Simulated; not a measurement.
## C (Fd-3m): N_C, q = +1

One charge state (+1) of a substitutional impurity in C (Fd-3m), run in a cell of 216 host atoms with 1 C taken out and 1 N put in.

Program: an electronic-structure code. Level of theory: plane-wave PAW DFT, PBEsol and HSE06; relaxation and single points of a defect supercell at fixed charge in a uniform background. Results are calculated unless marked as measured.

This is a report of a sequence of runs, with most program output left out.

### 1. Starting point

The cell holds 216 atoms: 215 C and 1 N. Its edges and angles: a = 10.636 Å, b = 10.636 Å, c = 10.636 Å, α = 90.0°, β = 90.0°, γ = 90.0°. It derives from C (space group Fd-3m). Nearest the centre at fractional (0.417, 0.417, 0.417): N109 at 0.00 Å, C106 at 1.54 Å, C108 at 1.54 Å, C107 at 1.54 Å, C105 at 1.54 Å, C40 at 2.51 Å, C86 at 2.51 Å, C39 at 2.51 Å. The cell carries charge +1.

Known beforehand: the electronic dielectric constant, 5.87, and the static one, 5.87, from a response run on this crystal (DFPT, PBEsol) at that run's own cell.

The cell's shortest repeat is 10.6 Å.

### 2. Geometry, PBEsol

Random displacements of about 0.05 Å break the site symmetry at the start, so that the relaxation can reach a distorted minimum if there is one. Forces are taken at one point at (¼, ¼, ¼). The cell holds 1 electron fewer than the neutral one, with a uniform background that keeps it neutral on the whole.

Contents of qp1.relax/input.yaml:

```yaml
crystal:
  lattice:
    - [3.54539144, 0.0, 0.0]
    - [0.0, 3.54539144, 0.0]
    - [0.0, 0.0, 3.54539144]
  atoms:
    - { symbol: C, position: [0.0, 0.0, 0.0] }
    - { symbol: C, position: [0.0, 0.5, 0.5] }
    - { symbol: C, position: [0.5, 0.0, 0.5] }
    - { symbol: C, position: [0.5, 0.5, 0.0] }
    - { symbol: C, position: [0.25, 0.25, 0.25] }
    - { symbol: C, position: [0.25, 0.75, 0.75] }
    - { symbol: C, position: [0.75, 0.25, 0.75] }
    - { symbol: C, position: [0.75, 0.75, 0.25] }
  supercell: [3, 3, 3]
  defects: [{ substitution: { at: 108, symbol: "N" } }]
total_charge: 1
basis:
  ecutwfc: 420
  xc_grid: 2
hamiltonian:
  xc: pbesol
kpoints:
  mp_grid: { grid: [1, 1, 1], shift: [0.25, 0.25, 0.25] }
scf:
  occupations: { method: fixed }
  max_iter: 100
output:
  forces: true
  charged_corrections:
    epsilon: 5.87
    static_epsilon: 5.87
    defect_position: [0.416667, 0.416667, 0.416667]
relax:
  f_tol: 0.02
  max_steps: 60
  random_displacement: { amplitude: 0.05, seed: 13 }
checkpoint:
  write: "../qp1.relax.run"
  compress: false
  write_wavefunctions: true
  write_every: 100000
```

Run with:

```bash
dft run input.yaml --threads 10 --pin off --max-ram 65945MiB --backend cuda --events-out ev --progress --plain --runs-dir out
```

Wall time 10 s (1 × NVIDIA H100 80GB HBM3 with 10 threads of AMD EPYC 7R13 (Zen 3), shared host); peak memory 2 GiB; 28 s of CPU time.

The steps of the relaxation:

```
step  energy less that of the first step (eV)  largest force component (eV/Å)
   1                                   0.0000                          3.4810
   2                                  -9.9768                          1.7558
   3                                 -12.4216                          0.0371
   4                                 -12.4216                          0.0372
   5                                 -12.4225                          0.0298
   6                                 -12.4227                          0.0024
   7                                 -12.4227                          0.0024
```

The atoms that moved most (Å, from the sites as typed, ahead of the random displacement):

```
atom      dx      dy      dz  length
C105  -0.007  -0.007  -0.007   0.012
C107   0.007  -0.006   0.007   0.011
C106  -0.006   0.006   0.006   0.011
C108   0.006   0.006  -0.006   0.011
C111  -0.002   0.007  -0.002   0.007
C110   0.007  -0.001  -0.002   0.007
C112  -0.002  -0.002   0.007   0.007
 C31   0.002   0.007   0.002   0.007
```

The largest force component ends at 0.0024 eV/Å, within the tolerance of 0.02 eV/Å. The energy fell by 12.42 eV, counted from the randomly displaced start.

Neighbours of N109 at the end:

```
atom  distance (Å)
C108         1.546
C106         1.546
C107         1.546
C105         1.547
 C78         2.504
 C16         2.504
 C31         2.504
C103         2.505
 C88         2.505
C102         2.505
 C39         2.505
 C86         2.505
 C40         2.505
C112         2.505
C111         2.505
C110         2.505
```

### 3. Levels and charges at this geometry

The relaxed structure is kept and the sampling changed to a 2×2×2 shifted mesh. This run also reports how far each state near the gap is spread.

The sampling is now a 2×2×2 shifted mesh.

Contents of qp1.semi/input.yaml:

```yaml
crystal:
  checkpoint: "../qp1.relax.run"
  host: checkpoint
total_charge: 1
basis:
  ecutwfc: 420
  xc_grid: 2
hamiltonian:
  xc: pbesol
kpoints:
  mp_grid: { grid: [2, 2, 2], shift: [0.5, 0.5, 0.5] }
scf:
  occupations: { method: fixed }
  max_iter: 100
output:
  forces: true
  charged_corrections:
    epsilon: 5.87
    static_epsilon: 5.87
    defect_position: [0.416667, 0.416667, 0.416667]
  eigenvalues: true
  eigenstates: { localisation: true }
  populations: true
checkpoint:
  read: "../qp1.relax.run"
  write: "../qp1.semi.run"
  compress: false
  write_wavefunctions: false
  write_every: 100000
```

Run time: 5.6 s. Hardware: 1 × NVIDIA H100 80GB HBM3 with 10 threads; peak memory 2.2 GiB; 28 s of CPU time.

Under PBEsol at a 2×2×2 shifted mesh the largest force component on this structure is 0.01 eV/Å.

From eigenstates.tsv, first k-point; energies on the run's zero. The participation number counts the atoms that a state is spread over, of 216; bands count from 0.

```
spin  band  energy (eV)  occupation  participation  largest share on  share
both   426       12.654        2.00          182.8               C51   0.01
both   427       12.729        2.00          174.2              C166   0.01
both   428       12.729        2.00          174.2              C198   0.01
both   429       12.745        2.00          183.9               C41   0.01
both   430       13.283        2.00          211.5              C213   0.01
both   431       13.283        2.00          211.5              C213   0.01
both   432       17.469        0.00           30.5              N109   0.11
both   433       18.049        0.00          107.9              N109   0.05
both   434       18.049        0.00          107.9              N109   0.05
both   435       18.082        0.00           88.2              C105   0.06
both   436       18.223        0.00          163.3              C108   0.02
```

Under PBEsol at the first k-point of a 2×2×2 shifted mesh, the highest filled state is spread over 212 of 216 atoms, and the lowest empty one, 4.19 eV above it, is spread over 31 of 216 atoms.

Valence electrons by atom (Löwdin), nearest atoms first, with the excess over far atoms of the same element, which can also hold differences between inequivalent host sites (the log counts sites from 0):

```
atom  distance from the centre (Å)  electrons  excess
N109                          0.00      4.941       -
C108                          1.55      3.898  -0.086
C105                          1.55      3.898  -0.086
C106                          1.55      3.898  -0.086
C107                          1.55      3.898  -0.086
 C31                          2.50      3.989   0.005
 C78                          2.50      3.989   0.005
C102                          2.50      3.989   0.005
```

### 4. Relaxation, HSE06

A change of functional changes the forces, most of all where a carrier localises, so the structure is relaxed again under HSE06.

The sampling is now the zone centre alone.

Contents of qp1.hrelax/input.yaml:

```yaml
crystal:
  checkpoint: "../qp1.relax.run"
  host: checkpoint
total_charge: 1
basis:
  ecutwfc: 420
  xc_grid: 2
hamiltonian:
  xc: hse06
kpoints:
  mp_grid: { grid: [1, 1, 1] }
scf:
  occupations: { method: fixed }
  max_iter: 100
output:
  forces: true
  charged_corrections:
    epsilon: 5.87
    static_epsilon: 5.87
    defect_position: [0.416667, 0.416667, 0.416667]
relax:
  f_tol: 0.02
  max_steps: 40
  escape_saddle: false
checkpoint:
  read: "../qp1.relax.run"
  write: "../qp1.hrelax.run"
  compress: false
  write_wavefunctions: true
  write_every: 100000
```

Elapsed: 21 s, on 1 × NVIDIA H100 80GB HBM3 with 10 threads; peak memory 2.8 GiB; 58 s of CPU time.

Hardly anything moved in the relaxation; the energy changed by under 0.2 meV an atom.

The largest force component ends at 0.0029 eV/Å, within the tolerance of 0.02 eV/Å. The energy fell by 0.00 eV.

Neighbours of N109 at the end:

```
atom  distance (Å)
C108         1.545
C106         1.545
C107         1.545
C105         1.545
 C40         2.505
 C86         2.505
 C39         2.505
 C88         2.505
C103         2.505
C102         2.505
 C31         2.505
 C78         2.505
 C16         2.505
C111         2.505
C110         2.505
C112         2.505
```

### 5. Single point on the relaxed structure

This run also reports how far each state near the gap is spread.

Contents of qp1.hyb/input.yaml:

```yaml
crystal:
  checkpoint: "../qp1.hrelax.run"
  host: checkpoint
total_charge: 1
basis:
  ecutwfc: 420
  xc_grid: 2
hamiltonian:
  xc: hse06
kpoints:
  mp_grid: { grid: [1, 1, 1] }
scf:
  occupations: { method: fixed }
  max_iter: 100
output:
  forces: true
  charged_corrections:
    epsilon: 5.87
    static_epsilon: 5.87
    defect_position: [0.416667, 0.416667, 0.416667]
  eigenvalues: true
  eigenstates: { localisation: true }
  populations: true
checkpoint:
  read: "../qp1.hrelax.run"
  write: "../qp1.hyb.run"
  compress: false
  write_wavefunctions: false
  write_every: 100000
```

It took 9.8 s on 1 × NVIDIA H100 80GB HBM3 with 10 threads; peak memory 2.7 GiB; 29 s of CPU time.

Under HSE06 at the zone centre alone, the highest filled state is spread over 213 of 216 atoms, and the lowest empty one, 4.89 eV above it, is spread over 55 of 216 atoms.

### 6. Single point

The energy is taken again at one point at (¼, ¼, ¼), on the same structure.

The sampling is now one point at (¼, ¼, ¼).

Contents of qp1.hybq/input.yaml:

```yaml
crystal:
  checkpoint: "../qp1.hrelax.run"
  host: checkpoint
total_charge: 1
basis:
  ecutwfc: 420
  xc_grid: 2
hamiltonian:
  xc: hse06
kpoints:
  mp_grid: { grid: [1, 1, 1], shift: [0.25, 0.25, 0.25] }
scf:
  occupations: { method: fixed }
  max_iter: 100
output:
  forces: true
  charged_corrections:
    epsilon: 5.87
    static_epsilon: 5.87
    defect_position: [0.416667, 0.416667, 0.416667]
  eigenvalues: true
checkpoint:
  read: "../qp1.hrelax.run"
  write: "../qp1.hybq.run"
  compress: false
  write_wavefunctions: false
  write_every: 100000
```

Wall time 23 s (1 × NVIDIA H100 80GB HBM3 with 10 threads); peak memory 5 GiB; 91 s of CPU time.

Under HSE06 at one point at (¼, ¼, ¼) the largest force component on this structure is 0.01 eV/Å. Filled and empty levels lie 5.57 eV apart.

From the caveats of place-levels on the HSE06 run of this state at one point at (¼, ¼, ¼), each cut to its opening words:

- charge +1: how wide its charge is, is not read beside other atoms or cores, and a band state would take no correction

### 7. Summary of results

```
charge                                                                 : +1
total moment                                                           : none, the run has no spin polarisation
energy gained in the first finished relaxation of this state as set up : 12.42 eV, from the randomly displaced start
largest displacement from the ideal sites (HSE06)                      : 0.01 Å, counted against the far atoms
neighbours of N109 (HSE06)                                             : C 1.54, C 1.54, C 1.54, C 1.54, C 2.50, C 2.50, C 2.50, C 2.50, C 2.50, C 2.50, C 2.50, C 2.50, C 2.50, C 2.50 Å
correction by place-levels, image charge and alignment (HSE06)         : 0.32 eV
move of N109 off its site                                              : 0.00 Å
highest filled state at the first k-point (PBEsol, 2×2×2 shifted mesh) : spread over 212 of 216 atoms
lowest empty state at the first k-point (PBEsol, 2×2×2 shifted mesh)   : 4.19 eV above it, spread over 31 of 216 atoms
highest filled state at the first k-point (HSE06, zone centre alone)   : spread over 213 of 216 atoms
lowest empty state at the first k-point (HSE06, zone centre alone)     : 4.89 eV above it, spread over 55 of 216 atoms
```

At charge +1 the cell relaxes by 12.42 eV from its start (a figure that depends in part on that start) in its first finished relaxation; after the last one (HSE06) atoms stand up to 0.01 Å from the ideal sites; at the first k-point (PBEsol, 2×2×2 shifted mesh) the highest filled state is spread over 212 of 216 atoms and the lowest empty one lies 4.19 eV above it. place-levels (HSE06) holds charge +1 at 0 μB, and puts (+1/0) at 3.50 eV above the valence top, with a gap of 5.32 eV. The energy fell by 12.423 eV from the randomly displaced start; against the sites as typed, C105 ends farthest off, by 0.01 Å. What this leaves open (HSE06 results): no wide search over starts, one cell size, no temperature.

[Logs are printed without paths, hosts, clocks, repeated set-up lines and the standing remarks that a program may print on its own settings, such as how far it seeks lower states.]

[Hosts, paths, dates, database ids (printed as entryN), source tags and the programs' standing remarks are cut or masked in the printed files.]

[A defect's name tells the site on which it was built; relaxed atoms can leave that site.]

[For some hosts the program warned that the k-mesh of the response run may be too coarse for force constants and the static dielectric constant; such warnings are not shown here.]
